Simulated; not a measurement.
**Where Bi_In puts its levels in the gap of In2O3 (R-3c)**

Aim: at which Fermi levels does Bi_In in In2O3 (R-3c) change its charge? The model is a cell of 80 host atoms with 1 In taken out and 1 Bi put in.

Main program and level: unnamed code; place-levels on r2SCAN runs: charge-transition levels and formation energies with image-charge correction and potential alignment at the atomic sites; PAW set soft_1.

Experimental background.

“Fabrication and performance enhancement of an In2O3/BiVO4 heterojunction for N-butanol gas sensing applications” (2024, pmc:11650617) reports for In2O3, rhombohedral (corundum-type), from the matched diffraction card and hexagonal indexing, by UV-visible absorption, Tauc-type extrapolation (hydrothermally grown microspheres, annealed at 400 C): band gap (optical gap from linear extrapolation of the absorption edge) 3.08 eV [Tauc-type extrapolation of powder absorption edge; transition type (direct or indirect) …].

### 1. Set-up

The cell holds 80 atoms: 31 In, 1 Bi and 48 O. Its edges and angles: a = 11.607 Å, b = 11.607 Å, c = 11.607 Å, α = 56.7°, β = 56.7°, γ = 56.7°. It derives from In2O3 (space group R-3c). Nearest the centre at fractional (0.429, 0.429, 0.429): Bi2 at 0.00 Å, O50 at 2.13 Å, O28 at 2.13 Å, O19 at 2.13 Å, O27 at 2.26 Å, O16 at 2.26 Å, O45 at 2.26 Å, In1 at 3.12 Å.

Screening for the image-charge correction: ε∞ = (5.22, 5.22, 4.98), ε0 = (12.14, 12.14, 15.15), computed on the host (DFPT, PBEsol, on the r2SCAN cell), and a cell off the functional's own equilibrium shifts the ionic part.

The cell's shortest repeat is 11.0 Å.

### 2. What was run first

Levels follow from differences of total energies between charge states, each relaxed by itself.

Each atom starts 0.05 Å or so off its site in a random direction: a symmetric start keeps its symmetry, and would miss off-centre moves and Jahn–Teller distortions. Forces are taken at one point at (¼, ¼, ¼). The cell holds 1 electron more than the neutral one, with a uniform background that keeps it neutral on the whole. The electron count is odd, so at least one spin is unpaired; this run locks the moment at 1 μB.

The sampling was tested on the host first: at the k-points planned (1x1x1 shifted 0.25 0.25 0.25) its energy lies 0.006 eV an atom from the dense-mesh value, under the bound of 0.02 eV set for this test; that bounds the host's error, not the defect's.

One state's input; the others differ in charge, spin, start and seed, and in occupations where the table says so.

File qm1_M1.relax/input.yaml:

```yaml
crystal:
  lattice:
    - [5.50869548, 3.18044685, 9.70899349]
    - [-5.50869548, 3.18044685, 9.70899349]
    - [0.0, -6.36089361, 9.70899352]
  atoms:
    - { symbol: In, position: [0.32146711, 0.32146711, 0.32146711] }
    - { symbol: Bi, position: [0.42853289, 0.42853289, 0.42853289] }
[... 8 atom lines left out ...]
    - { symbol: In, position: [0.32146711, 0.32146711, 0.82146711] }
[... 4 atom lines left out ...]
    - { symbol: O, position: [0.375, 0.22670556, 0.52329444] }
[... 1 atom line left out ...]
    - { symbol: O, position: [0.47670556, 0.125, 0.77329444] }
    - { symbol: O, position: [0.27329444, 0.47670556, 0.625] }
[... 1 atom line left out ...]
    - { symbol: In, position: [0.32146711, 0.82146711, 0.32146711] }
[... 5 atom lines left out ...]
    - { symbol: O, position: [0.22670556, 0.52329444, 0.375] }
    - { symbol: O, position: [0.47670556, 0.625, 0.27329444] }
[... 1 atom line left out ...]
    - { symbol: O, position: [0.125, 0.77329444, 0.47670556] }
[... 3 atom lines left out ...]
    - { symbol: In, position: [0.07146711, 0.57146711, 0.57146711] }
[... 1 atom line left out ...]
    - { symbol: O, position: [0.375, 0.72670556, 0.52329444] }
[... 4 atom lines left out ...]
    - { symbol: In, position: [0.82146711, 0.32146711, 0.32146711] }
[... 3 atom lines left out ...]
    - { symbol: O, position: [0.52329444, 0.375, 0.22670556] }
[... 3 atom lines left out ...]
    - { symbol: O, position: [0.77329444, 0.47670556, 0.125] }
    - { symbol: O, position: [0.625, 0.27329444, 0.47670556] }
[... 3 atom lines left out ...]
    - { symbol: In, position: [0.57146711, 0.07146711, 0.57146711] }
    - { symbol: O, position: [0.52329444, 0.375, 0.72670556] }
[... 8 atom lines left out ...]
    - { symbol: In, position: [0.57146711, 0.57146711, 0.07146711] }
[... 2 atom lines left out ...]
    - { symbol: O, position: [0.72670556, 0.52329444, 0.375] }
[... 12 atom lines left out ...]
    - { symbol: O, position: [0.625, 0.77329444, 0.97670556] }
  host:
    repeats: [2, 2, 2]
    atoms:
      - { symbol: In, position: [0.64293421, 0.64293421, 0.64293421] }
      - { symbol: In, position: [0.85706579, 0.85706579, 0.85706579] }
      # ... 8 more atoms of the perfect host
total_charge: -1
basis:
  ecutwfc: 500
  xc_grid: 2
hamiltonian:
  xc: r2scan
  pseudopotentials: { kind: paw, paw: { folder: soft_1 } }
kpoints:
  mp_grid: { grid: [1, 1, 1], shift: [0.25, 0.25, 0.25] }
magnetization:
  spin_polarized: true
  initial_magnetization: 1
  spin_locking: { lock_magnetization: hard }
scf:
  occupations: { method: fixed }
  max_iter: 60
output:
  forces: true
  charged_corrections:
    epsilon: [5.22, 5.22, 4.98]
    static_epsilon: [12.14, 12.14, 15.15]
    defect_position: [0.428533, 0.428533, 0.428533]
relax:
  f_tol: 0.02
  max_steps: 80
  random_displacement: { amplitude: 0.05, seed: 1092 }
checkpoint:
  write: "../qm1_M1.relax.run"
  compress: false
  write_wavefunctions: true
  write_every: 100000
```

The run is started by

```sh
$ dft run input.yaml --threads 4 --pin off --max-ram 15073MiB --backend cpu --events-out ev --progress --plain --runs-dir out
```

Defect states can disperse in a cell of this size, so the energy is taken again at a 2×2×2 shifted mesh, on the relaxed structure.

The run of this state that the levels use, under r2SCAN:

File qm1_M1.point/input.yaml:

```yaml
crystal:
  checkpoint: "../qm1_M1.relax.run"
  host: checkpoint
total_charge: -1
basis:
  ecutwfc: 500
  xc_grid: 2
hamiltonian:
  xc: r2scan
  pseudopotentials: { kind: paw, paw: { folder: soft_1 } }
kpoints:
  mp_grid: { grid: [2, 2, 2], shift: [0.5, 0.5, 0.5] }
magnetization:
  spin_polarized: true
  initial_magnetization: 1
  spin_locking: { lock_magnetization: hard }
scf:
  occupations: { method: fermi_dirac, width: 0.01 }
  max_iter: 60
output:
  forces: true
  eigenvalues: true
  charged_corrections:
    epsilon: [5.22, 5.22, 4.98]
    static_epsilon: [12.14, 12.14, 15.15]
    defect_position: [0.428533, 0.428533, 0.428533]
  eigenstates: { localisation: true }
  populations: true
  efg: {}
  band_densities: [{ bands: [v1, v1] }, { bands: [c1, c1] }]
  write_density: true
  write_potential: true
  volumetric_format: npy
checkpoint:
  read: "../qm1_M1.relax.run"
  write: "../qm1_M1.point.run"
  compress: false
  write_wavefunctions: false
  write_every: 100000
```

Relaxations under r2SCAN at one point at (¼, ¼, ¼); times on 4 threads of Arm Neoverse V2, shared host:

| charge | moment (μB) | occupations | outcome | steps | largest displacement against the far atoms (Å) | time |
| --- | --- | --- | --- | --- | --- | --- |
| −1 | 1 | fixed | converged | 5 | 0.20 | 7.5 min |
| 0 | 0 | fixed | converged | 5 | 0.18 | 3.3 min |
| +1 | 1 | fixed | converged | 5 | 0.09 | 7.7 min |

Single points under r2SCAN at a 2×2×2 shifted mesh; times on 4 threads of Arm Neoverse V2, shared host:

| charge | moment (μB) | occupations | outcome | time |
| --- | --- | --- | --- | --- |
| −1 | 1 | fermi-dirac | converged | 9.1 min |
| 0 | 0 | fermi-dirac | converged | 3.8 min |
| +1 | 1 | fermi-dirac | converged | 4.9 min |

Distances (Å) from Bi2 to the nearest atoms after relaxation with r2SCAN:

| charge | moment (μB) | 1. | 2. | 3. | 4. | 5. | 6. |
| --- | --- | --- | --- | --- | --- | --- | --- |
| −1 | 1 | O 2.27 | O 2.27 | O 2.27 | O 2.37 | O 2.37 | O 2.37 |
| 0 | 0 | O 2.25 | O 2.25 | O 2.25 | O 2.36 | O 2.36 | O 2.36 |
| +1 | 1 | O 2.18 | O 2.18 | O 2.18 | O 2.27 | O 2.27 | O 2.27 |

### 3. Levels against the band edges, r2SCAN

A charged cell interacts with its images and the background, and its potential has another zero than the host's. place-levels removes the first by a point-charge model, screened by the static dielectric constant since the ions have relaxed around the charge, and the second by comparing potentials at atoms far from the defect.

The host is a run of the defect-free crystal in the same cutoffs, grids and k-points, so that basis and sampling errors cancel in part in the differences. The host is run in a cell of 10 atoms on a matching mesh. Its band edges are searched through the zone by a band path, so the gap is smaller than, or equal to, that on the mesh. Chemical potentials are energies per atom of In (body-centred tetragonal) and Bi (A7 rhombohedral), run with the same functional and cutoff.

File levels.point.yaml:

```yaml
host:
  run: host.point.run
states: [qm1_M1.point.run, q0.point.run, qp1_M1.point.run]
geometry_from:
  qm1_M1.point.run: qm1_M1.relax.run
  q0.point.run: q0.relax.run
  qp1_M1.point.run: qp1_M1.relax.run
  host.point.run: host.relax.run
chemical_potentials:
  In:
    energy: -5611.882005
    dataset: <sha256 of the dataset>
  Bi:
    energy: -12413.333252
    dataset: "<sha256 of the dataset>"
epsilon: [5.22, 5.22, 4.98]
static_epsilon: [12.14, 12.14, 15.15]
vertical:
  - { from: qm1_M1.point.run, to: qm1_M1.point_neutral.run }
  - { from: qp1_M1.point.run, to: qp1_M1.point_neutral.run }
```

The run is started by

```sh
$ dft place-levels levels.point.yaml -- --threads 4 --pin off --max-ram 15073MiB
```

Numbers of over 12 decimals in the logs are rounded to 6 here.

Log:

```text
[... repeated set-up lines and file paths are left out, and long positions are rounded to six places ...]
(+1/0) 1.279 eV above the valence edge, 0.522 eV under the conduction edge
(0/-1) 1.801 eV above the valence edge (+3.239 eV without the band-filling correction), 0.000 eV under the conduction edge
formation energy of charge +1: +0.712 eV with the Fermi level at the valence edge
formation energy of charge 0: +1.991 eV with the Fermi level at the valence edge
formation energy of charge -1: +3.793 eV with the Fermi level at the valence edge
vertical -1 to 0: no energy, since no alignment is typed
  the change from vertical[0].from (qm1_M1.point.run) to vertical[0].to (qm1_M1.point_neutral.run): by its potential at epsilon [5.22, 5.22, 4.98] it stands at 0.942 0.941 0.942, with an rms radius of about 7.0 Å (4.1 4.1 4.1 Å across the planes of the cell's [...]
vertical +1 to 0: no energy, since no alignment is typed
  the change from vertical[1].from (qp1_M1.point.run) to vertical[1].to (qp1_M1.point_neutral.run): by its spins about the atoms it stands at 0.431 0.431 0.431, with an rms radius of about 2.9 Å (1.7 1.7 1.7 Å across the planes of the cell's vectors); [...]
  edges by r2scan, gap 1.801 eV; the host is sampled to repeats of 22.03 Å
  the defect's cells are sampled to repeats of 22.03 Å, like sampling
  charge +1: -213702.7324 eV with its correction of +0.272 eV, at epsilon [12.14, 12.14, 15.15], aligned at sites: +0.1139 eV, mean over 29 atomic sites at or beyond 5.51 Å from the host's site at [0.4285, 0.4285, 0.4285] by the defect at [0.4285, 0.4285, [...]
  charge 0: +0.000 eV for its dipole among its images, +0.000 omitted
  charge -1: -213681.2562 eV with its correction of -0.021 eV, at epsilon [12.14, 12.14, 15.15], aligned at sites: +0.1790 eV, mean over 29 atomic sites at or beyond 5.51 Å from the host's site at [0.4285, 0.4285, 0.4285] by the defect at [0.4285, 0.4285, [...]
  of states[2] (qp1_M1.point.run): it parts from the run at its places by a charge that spreads by about 1.7 Å along one vector (1.6 Å or more is wide), by the spins about the atoms, where the cell does not tell a trapped carrier from a band state. [...]
  of states[0] (qm1_M1.point.run): how wide its charge is, is not read beside other atoms or cores, and a band state would take no correction. [...]
  of vertical[0].from (qm1_M1.point.run): its moments are held at its close (magnetization.spin_locking), by a field of 0.383 eV a Bohr magneton, and its energy and levels are of the state that this holds: a run that lets them go can end lower; [...]
  of vertical[1].from (qp1_M1.point.run): stability_check_not_made; [...]
```

Elapsed: 0.32 s, on 4 threads of Arm Neoverse V2, shared host.

Levels between the charges placed, in eV above the valence top:

|  | gap (eV) | (+1/0) | (0/−1) |
| --- | --- | --- | --- |
| r2SCAN | 1.80 | 1.28 | 1.80 |

Corrections by state:

| charge | moment (μB) | image terms and alignment (eV) | band filling (eV) | ε used | over the lowest of its charge, as the program ranks them, band filling apart (eV) |
| --- | --- | --- | --- | --- | --- |
| +1 | 1.0 | 0.272 | - | principal values (12.14, 12.14, 15.15) | 0.000 |
| 0 | 0.0 | 0.000 | - | - | 0.000 |
| −1 | 1.0 | -0.021 | -1.437 | principal values (12.14, 12.14, 15.15) | 0.000 |

The charged structures listed were also run neutral, and place-levels reads from each pair, by the potential or the spins, how wide the charge is by which they differ; that can be the carrier of either run.

| charge | rms radius (Å) | spread where it is widest against the cell (Å) | wide from (Å) | reading |
| --- | --- | --- | --- | --- |
| +1 | 2.9 | 1.69 | 1.57 | wide |
| −1 | 7.0 | 4.07 | 1.57 | wide |

The neutral runs of these pairs need not share the spin of the lowest neutral state, and very wide values only mean spread over the cell.

From the program's caveats on the states, each cut to its opening words:

- charge +1 (1 μB): it parts from the run at its places by a charge that spreads by about 1.7 Å along one vector (1.6 Å or more is wide), by the spins about the atoms, where the [...]
- charge +1 (1 μB), −1 (1 μB): flagged: stability check not made
- charge −1 (1 μB): how wide its charge is, is not read beside other atoms or cores, and a band state would take no correction
- charge −1 (1 μB): a band-filling correction moves a carrier to the host's band edge, which changes its energy by -1.437 eV
- charge −1 (1 μB): its alignment with the host at atomic sites is doubtful: the mean over the far sites moves by -0.0546 eV from their farther parts to their nearer, more than [...]
- charge −1 (1 μB): its moments are held at its close (magnetization.spin_locking), by a field of 0.383 eV a Bohr magneton, and its energy and levels are of the state that this [...]

Chemical potentials of the elements' reference phases, run alike. Formation energies (elemental references), with the Fermi level at the valence top and at the conduction bottom (gap 1.80 eV):

| charge | at valence top (eV) | at conduction bottom (eV) | correction included (eV) |
| --- | --- | --- | --- |
| +1 | 0.71 | 2.51 | 0.27 |
| 0 | 1.99 | 1.99 | 0.00 |
| −1 | 3.79 | 1.99 | -1.46 |

Fermi level (eV), lowest formation energy (eV) and a bar from the least value:
```
     0.00       0.71 
     0.16       0.88 ####
     0.33       1.04 ########
     0.49       1.20 ############
     0.65       1.37 ###############
     0.82       1.53 ###################
     0.98       1.70 #######################
     1.15       1.86 ###########################
     1.31       1.99 ##############################
     1.47       1.99 ##############################
     1.64       1.99 ##############################
     1.80       1.99 ##############################
```

### 4. Effect of the sampling

The relaxations' own energies give the levels at their sampling, for comparison.

File levels.relax_mesh.yaml:

```yaml
host:
  run: host.relax.run
states: [qm1_M1.relax.run, q0.relax.run, qp1_M1.relax.run]
chemical_potentials:
  In:
    energy: -5611.882005
    dataset: <sha256 of the dataset>
  Bi:
    energy: -12413.333252
    dataset: "<sha256 of the dataset>"
```

The run is started by

```sh
$ dft place-levels levels.relax_mesh.yaml -- --threads 4 --pin off --max-ram 15073MiB
```

Log:

```text
(+1/0) 1.126 eV above the valence edge, 0.669 eV under the conduction edge
[...]
formation energy of charge +1: +0.626 eV with the Fermi level at the valence edge
formation energy of charge 0: +1.752 eV with the Fermi level at the valence edge
formation energy of charge -1: +3.572 eV with the Fermi level at the valence edge
  edges by r2scan, gap 1.795 eV; the host is sampled to repeats of 11.02 Å
[... the lines on each state left out ...]
```

Run time: 0.11 s. Hardware: 4 threads.

Levels between neighbouring charges, in eV above the valence top:

|  | gap (eV) | (+1/0) | (0/−1) |
| --- | --- | --- | --- |
| one point at (¼, ¼, ¼) | 1.80 | 1.13 | 1.82 |
| a 2×2×2 shifted mesh | 1.80 | 1.28 | 1.80 |

Going from one point at (¼, ¼, ¼) to a 2×2×2 shifted mesh moves the levels that carry no band-filling term by up to 0.15 eV and formation energies against the elements by up to 0.24 eV; band-filling terms, which differ between samplings, are in these energies.

### 5. Outcome

```yaml
gap_of_the_host: 1.80 eV (r2SCAN)
level_plus_1_over_0: 1.28 eV above the valence top
level_0_minus_1: 1.80 eV above the valence top, at the conduction bottom (3.24 eV above the valence top without the band-filling term)
lowest_of_the_charges_placed_just_above_the_valence_top_0p02_ev: +1
lowest_of_the_charges_placed_just_below_the_conduction_bottom_0p02_ev: 0
lowest_formation_energy_at_mid_gap_of_the_charges_run_elemental_references: 1.61 eV
```

In words: Of the charges placed (−1, 0 and +1), the lowest changes at 1.28 eV (+1/0) above the valence top, in a gap of 1.80 eV. Charges above +1 were not placed, so these runs say nothing of levels that involve them. States placed: +1 at 1 μB; 0 at 0 μB; −1 at 1 μB. Other spin states or structures, where not listed, weren't placed. The program finds carriers beyond a band edge of the host and adds a band-filling term at charge −1 (-1.44 eV); steps to such a charge show no bound level, and a defect level inside a band would be read the same way. Bi is taken at its element; compounds, which aren't counted here, bound the chemical potentials and would shift these formation energies. Going from one point at (¼, ¼, ¼) to a 2×2×2 shifted mesh moves the levels that carry no band-filling term by up to 0.15 eV and formation energies against the elements by up to 0.24 eV; band-filling terms, which differ between samplings, are in these energies. The program doubts the alignment of potentials for at least one state, a sign that the cell is small. Keep in mind: r2SCAN makes the gap too small and tends to spread out bound carriers; where a gas molecule sets a chemical potential or the host's formation energy, its binding is uncorrected; spin–orbit coupling, which can matter with heavy atoms, is left out; force components of up to 0.29 eV/Å remain in a run at the final settings.

Calculation against experiment:

```
                                                                                                 quantity  measured           r2SCAN
band gap (least gap of the host; the measured gap is an optical one, which needn't be the least gap) (eV)      3.08  1.80 (-1.28 eV)
```

Measured values from pmc:11650617 (2024).

How well it matches: The band gap is off by -1.28 eV. Local and semilocal functionals usually give gaps below the measured ones. An optical gap can lie under the band gap by the exciton's binding. Spin-orbit coupling, left out here, can change the gap with such heavy elements. Zero-point and thermal motion shift the measured gap.

[Logs are printed without paths, hosts, clocks, repeated set-up lines and the standing remarks that a program may print on its own settings, such as how far it seeks lower states.]

[Hosts, paths, dates, database ids (printed as entryN), source tags and the programs' standing remarks are cut or masked in the printed files.]

[Where a table of states has a column of steps, it counts the stored structures, which are thinned; the runs took as many ionic steps or more.]

[A defect's name tells the site on which it was built; relaxed atoms can leave that site.]

[For some hosts the program warned that the k-mesh of the response run may be too coarse for force constants and the static dielectric constant; such warnings are not shown here.]
